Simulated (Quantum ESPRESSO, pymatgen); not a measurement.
# PbO (Litharge): relaxed cells against the measured structure

The experiment: a structure determination of PbO (Litharge) (doi:10.1016/0022-4596(85)90197-5, 1985; from the Crystallography Open Database) gives coordinates of symmetry P4/nmm and, in the standard setting, a = 3.9744 Å, c = 5.0220 Å, at 295 K. Of 3 other database entries left by a screen for date, conditions and known doubts (one for each paper, copies merged, outliers from papers on other subjects dropped), 2 agree within 0.3 % on the edges; their volumes differ by -1.0 to +0.1 %. The database also has entries of this formula in Pbcm, which weren't examined. The runs start from another database entry of the same phase, not among these (a = 3.9777 Å, c = 5.0259 Å). The calculations give a static lattice, without the thermal and zero-point expansion that the measured cell holds, so a cell somewhat smaller than measured can be the better one. The base settings aren't converged: a higher cutoff moves the PBE volume by +2.5 %. How near does each level of theory come, and at what cost?

Main program and level: Quantum ESPRESSO 7.5; plane-wave DFT, scalar-relativistic, without spin-orbit coupling; levels PBE, PBEsol, LDA, rVV10, rev-vdW-DF2 and PBE-D3(BJ), program as each step says.

Most raw output is cut from this account.

### 1. Starting point

Symmetry: P4/nmm, No. 129, tetragonal system. Conventional cell: a = 3.978 Å, b = 3.978 Å, c = 5.026 Å, α = 90.00°, β = 90.00°, γ = 90.00°. Pb has 4 O at 2.31 Å nearest. Nearest to O lie 4 Pb at 2.31 Å. Farther neighbours and most contacts between anions are not listed.

### 2. PBE, the base run (Quantum ESPRESSO, GBRV 1.5 ultrasoft)

The work starts with PBE at the base settings of this series. The cutoff is 544 eV.

Contents of pw.in:

```
&control
  calculation = 'vc-relax'
  pseudo_dir = './'
  outdir = './tmp'
  disk_io = 'none'
  tstress = .true.
  tprnfor = .true.
  forc_conv_thr = 3.89e-04
  etot_conv_thr = 1.0e-4
  nstep = 60
/
&system
  ibrav = 0
  nat = 4
  ntyp = 2
  ecutwfc = 40
  ecutrho = 240
  occupations = 'smearing'
  smearing = 'fd'
  degauss = 0.00367
/
&electrons
  conv_thr = 2.0e-08
  mixing_beta = 0.4
  electron_maxstep = 120
/
&ions
/
&cell
  press_conv_thr = 0.15
/
ATOMIC_SPECIES
  Pb 207.200 pb_pbe_v1.uspp.F.UPF
  O 15.999 o_pbe_v1.2.uspp.F.UPF
CELL_PARAMETERS angstrom
  3.97768778 0.00000000 0.00000000
  0.00000000 3.97768778 0.00000000
  0.00000000 0.00000000 5.02590000
ATOMIC_POSITIONS crystal
  Pb 0.00000000 0.50000000 0.76550000
  Pb 0.50000000 0.00000000 0.23450000
  O 0.50000000 0.50000000 0.00000000
  O 0.00000000 0.00000000 0.00000000
K_POINTS automatic
  7 7 6 0 0 0
```

The run is started by

```
$ OMP_NUM_THREADS=1 mpirun -n 4 pw.x -nk 4 -in pw.in > pw.x.log
```

It took 2.7 min on 4 MPI ranks of Arm Neoverse V1, shared host; peak memory 0.41 GiB; 11 min of CPU time.

The steps of the relaxation:

```csv
step,energy less that of the first step (eV),largest force (eV/Å),volume (Å³)
1,0.0000,0.4293,79.52
2,-0.0418,0.0080,81.37
3,-0.0544,0.2555,82.96
4,-0.0590,0.2739,83.76
5,-0.0637,0.2294,84.51
6,-0.0681,0.1304,85.35
7,-0.0705,0.0151,86.04
8,-0.0716,0.0369,86.31
9,-0.0733,0.0766,86.61
10,-0.0755,0.1074,87.01
11,-0.0783,0.1202,87.57
12,-0.0809,0.0875,88.36
13,-0.0814,0.0381,88.63
14,-0.0815,0.0056,88.67
15,-0.0815,0.0001,88.65
16,-0.0886,0.0006,88.65
```

```csv
"conventional cell, symmetrised",before,after,change
a (Å),3.978,4.057,+2.0 %
b (Å),3.978,4.057,+2.0 %
c (Å),5.026,5.387,+7.2 %
volume (Å³/atom),19.88,22.16,+11.5 %
```

The atoms that moved most (Å, as changes of fractional coordinates times the final cell):

```csv
atom,dx,dy,dz,length
Pb1,0.000,0.000,0.078,0.078
Pb2,0.000,0.000,-0.078,0.078
```

Final coordinates:

```
CELL_PARAMETERS angstrom
4.05662 0.00000 0.00000
0.00000 4.05662 0.00000
0.00000 0.00000 5.38722
ATOMIC_POSITIONS crystal
Pb 0.00000 0.50000 0.78000
Pb 0.50000 0.00000 0.22000
O 0.50000 0.50000 0.00000
O 0.00000 0.00000 0.00000
```

Quantum ESPRESSO ends a cell relaxation with one calculation on a basis chosen anew, whose energy isn't comparable with those of the walk. The program keeps the symmetry of the start, so no distortion to lower symmetry was tested.

Conventional cell: a = 4.0566 Å (+2.07 %), c = 5.3872 Å (+7.27 %); volume 22.163 Å³ an atom.

PBE: volume error +11.8 %.

### 3. PBEsol

PBEsol weakens the gradient correction of PBE to suit densely packed solids, so it should fall between LDA and PBE.

Changes to pw.in since step 2:

```diff
@@ -32,4 +32,4 @@
 ATOMIC_SPECIES
-  Pb 207.200 pb_pbe_v1.uspp.F.UPF
-  O 15.999 o_pbe_v1.2.uspp.F.UPF
+  Pb 207.200 pb_pbesol_v1.uspp.F.UPF
+  O 15.999 o_pbesol_v1.2.uspp.F.UPF
 CELL_PARAMETERS angstrom
```

Wall time 1.9 min (4 MPI ranks); peak memory 0.39 GiB.

Conventional cell: a = 3.9841 Å (+0.24 %), c = 5.0752 Å (+1.06 %); volume 20.140 Å³ an atom.

PBEsol: volume error +1.6 %, against +11.8 % for PBE; the edges move by 5.79 % at most.

### 4. LDA

LDA binds too strongly as a rule, so it should give a small cell.

Changes to pw.in since step 3:

```diff
@@ -32,4 +32,4 @@
 ATOMIC_SPECIES
-  Pb 207.200 pb_pbesol_v1.uspp.F.UPF
-  O 15.999 o_pbesol_v1.2.uspp.F.UPF
+  Pb 207.200 pb_lda_v1.uspp.F.UPF
+  O 15.999 o_lda_v1.2.uspp.F.UPF
 CELL_PARAMETERS angstrom
```

The job ended after 2.6 min (4 MPI ranks; peak memory 0.38 GiB; 10 min of CPU time).

Conventional cell: a = 3.9417 Å (-0.82 %), c = 4.8669 Å (-3.09 %); volume 18.904 Å³ an atom.

LDA: volume error -4.7 %, against +11.8 % for PBE; the edges move by 9.66 % at most.

### 5. rVV10

rVV10 joins a stiff exchange to a nonlocal correlation term; it runs on the PBE potentials.

Changes to pw.in since step 4:

```diff
@@ -20,2 +20,3 @@
   degauss = 0.00367
+  input_dft = 'rvv10'
 /
@@ -32,4 +33,4 @@
 ATOMIC_SPECIES
-  Pb 207.200 pb_lda_v1.uspp.F.UPF
-  O 15.999 o_lda_v1.2.uspp.F.UPF
+  Pb 207.200 pb_pbe_v1.uspp.F.UPF
+  O 15.999 o_pbe_v1.2.uspp.F.UPF
 CELL_PARAMETERS angstrom
```

The job ended after 3 min (4 MPI ranks; peak memory 0.51 GiB).

Conventional cell: a = 4.0752 Å (+2.54 %), c = 4.9734 Å (-0.97 %); volume 20.649 Å³ an atom.

rVV10: volume error +4.1 %, against +11.8 % for PBE; the edges move by 7.68 % at most.

### 6. rev-vdW-DF2

rev-vdW-DF2 pairs the second vdW-DF kernel with a softer exchange; it runs on the PBE potentials.

Changes to pw.in since step 5:

```diff
@@ -20,3 +20,3 @@
   degauss = 0.00367
-  input_dft = 'rvv10'
+  input_dft = 'vdw-df2-b86r'
 /
```

It took 3 min on 4 MPI ranks; peak memory 0.52 GiB; 12 min of CPU time.

Conventional cell: a = 4.0281 Å (+1.35 %), c = 5.0756 Å (+1.07 %); volume 20.588 Å³ an atom.

rev-vdW-DF2: volume error +3.8 %, against +11.8 % for PBE; the edges move by 5.78 % at most.

### 7. PBE-D3(BJ)

A dispersion term is added to PBE, to see how much it pulls the cell in.

Changes to pw.in since step 6:

```diff
@@ -20,3 +20,5 @@
   degauss = 0.00367
-  input_dft = 'vdw-df2-b86r'
+  vdw_corr = 'dft-d3'
+  dftd3_version = 4
+  dftd3_threebody = .false.
 /
```

Elapsed: 2.2 min, on 4 MPI ranks; peak memory 0.42 GiB.

Conventional cell: a = 4.0305 Å (+1.41 %), c = 4.9831 Å (-0.77 %); volume 20.238 Å³ an atom.

PBE-D3(BJ): volume error +2.0 %, against +11.8 % for PBE; the edges move by 7.50 % at most.

### 8. All runs together

```csv
run,Δa (%),Δc (%),c/a,ΔV (%),largest atom shift from the start (Å),wall time
PBE,+2.07,+7.27,1.3280,+11.8,0.078,2.7 min
PBEsol,+0.24,+1.06,1.2739,+1.6,0.007,1.9 min
LDA,-0.82,-3.09,1.2347,-4.7,0.036,2.6 min
rVV10,+2.54,-0.97,1.2204,+4.1,0.026,3 min
rev-vdW-DF2,+1.35,+1.07,1.2601,+3.8,0.002,3 min
PBE-D3(BJ),+1.41,-0.77,1.2363,+2.0,0.017,2.2 min
```

The measured c/a is 1.2636. Shifts are changes of fractional coordinates times the final cell. Quantum ESPRESSO times are on 4 MPI ranks of Arm Neoverse V1, shared host.

### 9. Outcome

```yaml
measured_volume: 19.832 Å³ an atom
range_over_the_levels_shown_base_settings: -4.7 to +11.8 %
a_pbesol: 3.9841 Å (measured 3.9744 Å)
c_pbesol: 5.0752 Å (measured 5.0220 Å)
```

What this shows: Among the levels shown here at base settings, nearest the measured volume is PBEsol (+1.6 %) and furthest PBE (+11.8 %). Thermal and zero-point motion add to the measured volume, from a few tenths of a percent in stiff or open networks to a few percent in soft salts, soft metals and crystals of the lightest elements, and a static lattice lacks it, so the fair target lies somewhat below the measured value, by an amount that wasn't calculated. The other entries differ from the reference by up to 1.0 % in volume. The order among levels that lie close together is therefore not settled, and convergence was looked at for the base level at most. LDA and PBE bracket the measured volume, as they mostly do. Dispersion changes the volume by -9.7 points in PBE-D3(BJ). The c edge, +7.3 % in PBE, looks held by weak forces. There a level without dispersion stops on a nearly flat energy surface, and one that lands near the measurement does so by cancelling errors. The levels differ most on c (a spread of 10.4 points, against 3.4 on a), the soft direction of this structure. A further PBE run with a higher cutoff moved an edge by 2.77 % and the volume by +2.5 %, so the base settings aren't converged to better than that, and agreement or rank within it isn't safe. The structure is made of layers or chains that weak forces hold together. Along that direction a level without dispersion stops on a nearly flat energy surface, so its cell there is poorly defined and sensitive to settings. No run shown here has spin-orbit coupling, which can matter for elements this heavy. Among the Quantum ESPRESSO levels shown, wall times run from 1.9 min (PBEsol) to 3 min (rev-vdW-DF2); they depend on the number of relaxation steps and on a shared host as well as on the functional. The series held 9 more runs that this account leaves out, of which 2 used unsound settings on purpose. A further level at base settings is among them, so «nearest», «furthest» and the ranges hold for the levels shown alone.

[Logs are printed without paths, hosts, clocks, repeated set-up lines and the standing remarks that a program may print on its own settings, such as how far it seeks lower states.]

[Hosts, paths, dates, database ids (printed as entryN), source tags and the programs' standing remarks are cut or masked in the printed files.]

[Quantum ESPRESSO's closing line is left out.]
